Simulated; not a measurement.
# InBiTe3 (model structure) sheet: optical absorption

A sheet has no bulk dielectric constant, so the results for InBiTe3 (model structure) are given per area. The structure is a model built here, which may or may not match a known phase.

Method: DFT, PBE, plane-wave PAW, default files, scalar-relativistic, independent-particle optical response without local fields.

Most raw output is cut from this account.

## 1. The starting structure

The cell holds 5 atoms: 1 Bi, 3 Te and 1 In. Cell: a = 4.429 Å, b = 4.429 Å, c = 38.215 Å, α = 90.0°, β = 90.0°, γ = 60.0°. All Se replaced by Te in a single layer of InBiSe3. Vacuum lies along c. The height across the vacuum is the one that the program set for its solve, not the one typed.

## 2. Relaxation

Spectra hang on bond lengths, so the cell is first brought to its minimum.

This step: DFT, PBE, plane-wave PAW, default files, scalar-relativistic, relaxation.

Contents of input.yaml:

```yaml
crystal:
  lattice:
    - [4.42866597, 0.0, 0.0]
    - [2.21433299, 3.83533724, 0.0]
    - [0.0, 0.0, 22.70622217]
  atoms:
    - { symbol: Bi, position: [0.33333333, 0.33333333, 0.41654054] }
    - { symbol: Te, position: [0.0, 0.0, 0.51099628] }
    - { symbol: Te, position: [0.66666667, 0.66666667, 0.34128488] }
    - { symbol: Te, position: [0.33333333, 0.33333333, 0.65871512] }
    - { symbol: In, position: [0.66666667, 0.66666667, 0.59700665] }
  periodic: [true, true, false]
kpoints:
  mp_grid: { grid: [7, 7, 1] }
scf:
  occupations: { method: fermi_dirac, width: 0.05 }
hamiltonian:
  xc: pbe
  pseudopotentials: { kind: paw }
output:
  forces: true
  stress: true
relax:
  f_tol: 0.02
  max_steps: 50
  cell: {}
```

The run is started by

```
> dft run input.yaml --threads 4 --pin off --max-ram 8192MiB --backend cpu --events-out ev --progress --plain --runs-dir out
```

The job ended after 27 s (4 threads of AMD EPYC 7R43, shared host; peak memory 1.1 GiB; 1.7 min of CPU time).

With the open boundary the program solves in a cell lengthened to 38.2 Å along the normal; volumes below are of that cell.

Relaxation path:

```csv
step,energy less that of the first step (eV),largest force component (eV/Å),volume (Å³)
1,0.0000,0.2216,649.10
2,-0.0157,0.2518,635.34
3,-0.0259,0.0348,635.09
4,-0.0268,0.0062,632.58
5,-0.0270,0.0029,631.19
6*,-0.0261,0.0029,631.19
```

Relaxation steps marked * repeat the geometry before them on a plane-wave basis chosen anew for their cell, so energy and pressure can jump there.

The run keeps the 6 symmetry operations that it works with, so distortions that break them were not tested.

| cell as run | before | after | change |
| --- | --- | --- | --- |
| a (Å) | 4.429 | 4.367 | -1.4 % |
| b (Å) | 4.429 | 4.367 | -1.4 % |

The atoms that moved most (Å, along periodic axes as changes of fractional coordinates times the final cell, across vacuum about the mean position):

```
atom     dx     dy      dz  length
 Te4  0.000  0.000   0.044   0.044
 Te2  0.000  0.000  -0.031   0.031
 Bi1  0.000  0.000   0.022   0.022
 In5  0.000  0.000  -0.018   0.018
 Te3  0.000  0.000  -0.017   0.017
```

The relaxation ends with a largest force component of 0.0029 eV/Å.

## 3. Ground state and bands

The self-consistent density comes first; it also tells whether there is a gap, which decides the occupations and the need for a Drude term.

This step: DFT, PBE, plane-wave PAW, default files, scalar-relativistic, ground state.

Contents of input.yaml:

```yaml
crystal:
  lattice:
    - [4.3671404055, -2.8e-09, 0.0]
    - [2.1835702052, 3.7820545316, 0.0]
    - [0.0, 0.0, 38.2152831058]
  atoms:
    - { symbol: Bi, position: [0.3333333333, 0.3333333333, 0.2480727594] }
    - { symbol: Te, position: [0.0, 0.0, 0.3027984767] }
    - { symbol: Te, position: [0.6666666667, 0.6666666667, 0.2023360252] }
    - { symbol: Te, position: [0.3333333333, 0.3333333333, 0.392547604] }
    - { symbol: In, position: [0.6666666667, 0.6666666667, 0.3542430479] }
  periodic: [true, true, false]
kpoints:
  mp_grid: { grid: [7, 7, 1] }
  band_path:
    path:
      - [0.0, 0.0, 0.0]
      - [0.0, -0.5, 0.0]
      - [0.33333333, -0.33333333, 0.0]
      - [0.0, 0.0, 0.0]
    npoints: 20
scf:
  occupations: { method: fermi_dirac, width: 0.05 }
  n_extra_bands: 9
hamiltonian:
  xc: pbe
  pseudopotentials: { kind: paw }
output:
  forces: true
  stress: true
  populations: true
  write_bands: true
```

Elapsed: 25 s, on 4 threads; peak memory 1.7 GiB; 96 s of CPU time.

Read-outs, printed or worked out from the files:

- free energy: -38935.4260 eV
- Fermi energy: -5.074 eV
- gap by band count: 0.7465 eV
- electrons: 76
- symmetry operations: 6
- gap on the path: 0.5633 eV
- least direct gap on the path: 0.9559 eV

There is a gap, 0.56 eV on the path, so no carriers' term is needed.

Electronic bands along the path, in eV, zero at the Fermi level; v1 is the highest filled band, c1 the lowest empty one:

```
  point     v4     v3     v2     v1    c1    c2    c3    c4
      Γ  -0.69  -0.69  -0.51  -0.51  0.71  1.60  1.60  1.61
halfway  -1.35  -1.02  -0.92  -0.50  0.98  1.84  2.20  2.78
      M  -1.81  -1.55  -0.88  -0.69  0.26  1.88  2.40  2.67
halfway  -2.08  -1.84  -0.93  -0.70  0.76  2.16  2.40  3.04
      K  -2.02  -2.01  -1.23  -0.54  0.83  2.17  2.87  3.20
halfway  -1.85  -1.29  -0.71  -0.47  1.01  2.02  2.40  2.80
      Γ  -0.69  -0.69  -0.51  -0.51  0.71  1.60  1.60  1.61
```

## 4. Spectrum

With the density converged, the vertical transitions are summed over the zone.

This step: DFT, PBE, plane-wave PAW, default files, scalar-relativistic, independent-particle optical response without local fields.

input.yaml, the sections that differ from step 3:

```yaml
kpoints:
  mp_grid: { grid: [7, 7, 1] }
scf:
  occupations: { method: fixed }
output:
  optics:
    e_range: [0, 15]
    de: 0.05
    sigma: 0.1
    nscf_kmesh: { grid: [12, 12, 1] }
    bands: { spectra_wanted_up_to: 15 }
# crystal, hamiltonian: as in step 3
```

Wall time 3.4 min (4 threads); peak memory 2.8 GiB; 13 min of CPU time.

Read-outs, printed or worked out from the files:

* static polarisability along x: 17.59 Å
* onset (0.5 % absorbance, or the direct gap if higher): 0.9559 eV
* strongest absorbance peak: 2.406 eV
* peak absorbance: 31.73 %
* least direct gap on the mesh: 0.9559 eV
* bands summed: 154
* spectra valid up to: 22.13 eV
* program's estimate of the k-sum error in Im epsilon: 0.14 %
* electrons in the f-sum: 42.55

The absorbance of the free sheet, E ∥ x or y has structure finer than the step of the table below, so its rows give means over 0.5 eV, whole bins alone (the curve runs from 0 to 15 eV). Peaks (eV: height): 1.50: 23.6, 2.40: 31.7, 6.60: 18.7.

Table of absorbance of the free sheet, E ∥ x or y by photon energy; means over each step:

| photon energy (eV) | absorbance of the free sheet, E ∥ x or y (%) |
| --- | --- |
| 0.5 | 1.8e-4 |
| 1.0 | 1.27 |
| 1.5 | 17.4 |
| 2.0 | 20.2 |
| 2.5 | 29.4 |
| 3.0 | 25.2 |
| 3.5 | 18.7 |
| 4.0 | 10.4 |
| 4.5 | 9.23 |
| 5.0 | 9.77 |
| 5.5 | 9.27 |
| 6.0 | 12.5 |
| 6.5 | 16.3 |
| 7.0 | 14.7 |
| 7.5 | 11.5 |
| 8.0 | 10.6 |
| 8.5 | 8.18 |
| 9.0 | 6.89 |
| 9.5 | 6.85 |
| 10.0 | 6.11 |
| 10.5 | 5.58 |
| 11.0 | 5.78 |
| 11.5 | 4.54 |
| 12.0 | 4.30 |
| 12.5 | 4.12 |
| 13.0 | 3.79 |
| 13.5 | 4.19 |
| 14.0 | 4.05 |
| 14.5 | 3.49 |

The Im polarisability per area, E ∥ x or y has structure finer than the step of the table below, so its rows give means over 0.5 eV, whole bins alone (the curve runs from 0 to 15 eV). Peaks (eV: height): 1.45: 34.7, 2.40: 32.3.

Im polarisability per area, E ∥ x or y against photon energy; means over each step:

photon energy (eV), Im polarisability per area, E ∥ x or y (Å) and a bar:
```
      0.5        0.0 
      1.0        1.9 ##
      1.5       23.2 #########################
      2.0       20.5 ######################
      2.5       27.8 ##############################
      3.0       18.4 ####################
      3.5       10.6 ###########
      4.0        4.7 #####
      4.5        3.6 ####
      5.0        3.4 ####
      5.5        2.9 ###
      6.0        3.8 ####
      6.5        4.8 #####
      7.0        3.9 ####
      7.5        2.7 ###
      8.0        2.4 ###
      8.5        1.7 ##
      9.0        1.3 #
      9.5        1.2 #
     10.0        1.0 #
     10.5        0.9 #
     11.0        0.9 #
     11.5        0.7 #
     12.0        0.6 #
     12.5        0.5 #
     13.0        0.5 #
     13.5        0.5 #
     14.0        0.5 #
     14.5        0.4
```

Table of Re polarisability per area, E ∥ x or y by photon energy:

```
photon energy (eV)  Re polarisability per area, E ∥ x or y (Å)
               0.0                                        17.6
               0.5                                        18.8
               1.0                                        25.3
               1.5                                        17.0
               2.0                                        16.4
               2.5                                      -0.632
               3.0                                       -6.85
               3.5                                       -6.67
               4.0                                       -7.90
               4.5                                       -2.05
               5.0                                       -2.80
               5.5                                       -1.65
               6.0                                       -1.47
               6.5                                      -0.704
               7.0                                       -2.77
               7.5                                       -2.69
               8.0                                       -2.87
               8.5                                       -2.44
               9.0                                       -2.10
               9.5                                       -1.91
              10.0                                       -1.69
              10.5                                       -1.53
              11.0                                       -1.50
              11.5                                       -1.37
              12.0                                       -1.17
              12.5                                       -1.12
              13.0                                      -0.959
              13.5                                      -0.857
              14.0                                      -0.830
              14.5                                      -0.932
              15.0                                      -0.801
```

## 5. Static response with local fields

Perturbation theory gives the static response with local fields and the functional's kernel, and it needs no empty bands.

This step: DFT, PBE, plane-wave PAW, default files, scalar-relativistic, static field response by perturbation theory with local fields.

Changes to input.yaml since step 4:

```diff
@@ -19,8 +19,2 @@
   pseudopotentials: { kind: paw }
-output:
-  optics:
-    e_range: [0, 15]
-    de: 0.05
-    sigma: 0.1
-    nscf_kmesh: { grid: [12, 12, 1] }
-    bands: { spectra_wanted_up_to: 15 }
+dielectric: {}
```

Elapsed: 2.2 min, on 4 threads; peak memory 3.1 GiB; 8.4 min of CPU time.

Numbers from this step:

* static polarisability along x: 16.48 Å

Polarisability per area with local fields (Å):

```
16.48  0.00  0.00
 0.00 16.48  0.00
 0.00  0.00  0.77
```

Diagonal elements. Born, by row:

| atom | Z*xx (e) | Z*yy (e) | Z*zz (e) |
| --- | --- | --- | --- |
| Bi1 | 6.033 | 6.033 | 0.158 |
| Te2 | -4.986 | -4.986 | -0.22 |
| Te3 | -3.883 | -3.883 | -0.07 |
| Te4 | -2.373 | -2.373 | -0.108 |
| In5 | 5.209 | 5.209 | 0.24 |

The principal values of the polarisability per area with local fields are 0.77, 16.48 and 16.48 Å.

## 6. Results

| Property | Result |
| --- | --- |
| gap on the path | 0.563 eV |
| least direct gap on the path | 0.956 eV |
| static polarisability along x | 17.6 Å |
| onset (0.5 % absorbance, or the direct gap if higher) | 0.956 eV |
| strongest absorbance peak | 2.41 eV |
| peak absorbance | 31.7 % |
| static polarisability along x (static response with local fields) | 16.5 Å |

What this shows: At this level (PBE, independent particles) the InBiTe3 sheet has a static in-plane polarisability of 17.59 Å (16.48 Å with local fields) and absorbs 27.2 % of green light at normal incidence. The gap is indirect (0.56 eV), so absorption without phonons can begin only at the direct gap of 0.96 eV. Lines 0.1 eV wide carry a tail of absorption under the direct gap, past the threshold already at 0.91 eV. In the base run the highest peak of the absorbance is 31.7 % of normally incident light, at 2.41 eV (E ∥ x, up to 15 eV). With local fields and the functional's kernel the static response is 16.5 against 17.6 for independent particles (-6 %). In the base spectrum excitons and phonon-assisted transitions are missing, and so are local fields; PBE gaps are as a rule too small, which pulls the onset down and the polarisability up, while the missing spin-orbit coupling works the other way with such heavy atoms. In the base run ε includes the program's bounded estimate of what the bands above those summed add. Spin-orbit coupling is left out although heavy atoms are present. In the base run the cell is 38.2 Å high, and the in-plane polarisability is (ε − 1) times that height over 4π; a run in another cell uses its own height.

[Logs are printed without paths, hosts, clocks, repeated set-up lines and the standing remarks that a program may print on its own settings, such as how far it seeks lower states.]

[Hosts, paths, dates, database ids (printed as entryN), source tags and the programs' standing remarks are cut or masked in the printed files.]
